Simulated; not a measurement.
An input for the program (AlAs (F-43m)):

```yaml
crystal:
  lattice:
    - [0.0, 2.8304, 2.8304]
    - [2.8304, 0.0, 2.8304]
    - [2.8304, 2.8304, 0.0]
  atoms:
    - { symbol: Al, position: [0.0, 0.0, 0.0] }
    - { symbol: As, position: [0.25, 0.25, 0.25] }
kpoints:
  mp_grid: { grid: [4, 4, 4] }
  band_path:
    path:
      - [0.0, 0.0, 0.0]
      - [-0.5, -0.5, 0.0]
      - [-0.375, -0.375, 0.25]
      - [-0.375, 0.0, 0.375]
      - [0.0, 0.0, 0.5]
      - [-0.5, -0.25, 0.25]
    npoints: 1
hamiltonian:
  xc: hse06
  pseudopotentials: { kind: paw, paw: { folder: soft_1 } }
scf:
  occupations: { method: fixed }
  n_extra_bands: 4
output:
  eigenvalues: true
  write_density: true
  write_potential: true
  elf: true
  volumetric_format: npy
```

```sh
dft run input.yaml --threads 3 --pin off --max-ram 92160MiB --backend cuda --events-out ev --progress --plain --runs-dir out --devices 1 --max-vram 13GiB
```

Question: Estimate wall time and host memory on 1 × NVIDIA H100 80GB HBM3 (shared by 6 runs) with 3 threads of AMD EPYC 7R13 (Zen 3), shared host.

It took 16 s; on shared hardware allow 7.9 s to 32 s. Peak host memory was 1.0 GiB. The sizes that set the cost: 893 plane waves a state, 8 irreducible k points and 13 SCF cycles.

Exact exchange couples every pair of k points and filled bands, so it costs far more than a semilocal run.

[Paths, hosts, dates, memory and timing lines, banners, echoed tables and standing remarks are left out of the program output.]

[Logs are printed without paths, hosts, clocks, repeated set-up lines and the standing remarks that a program may print on its own settings, such as how far it seeks lower states.]

[Runs of the session that timed out or met a known fault of the program may be left out.]

[Cells called generated may have been cut or substituted from an entry of the Crystallography Open Database or the Materials Project.]

[Hosts, paths, dates, database ids (printed as entryN), source tags and the programs' standing remarks are cut or masked in the printed files.]
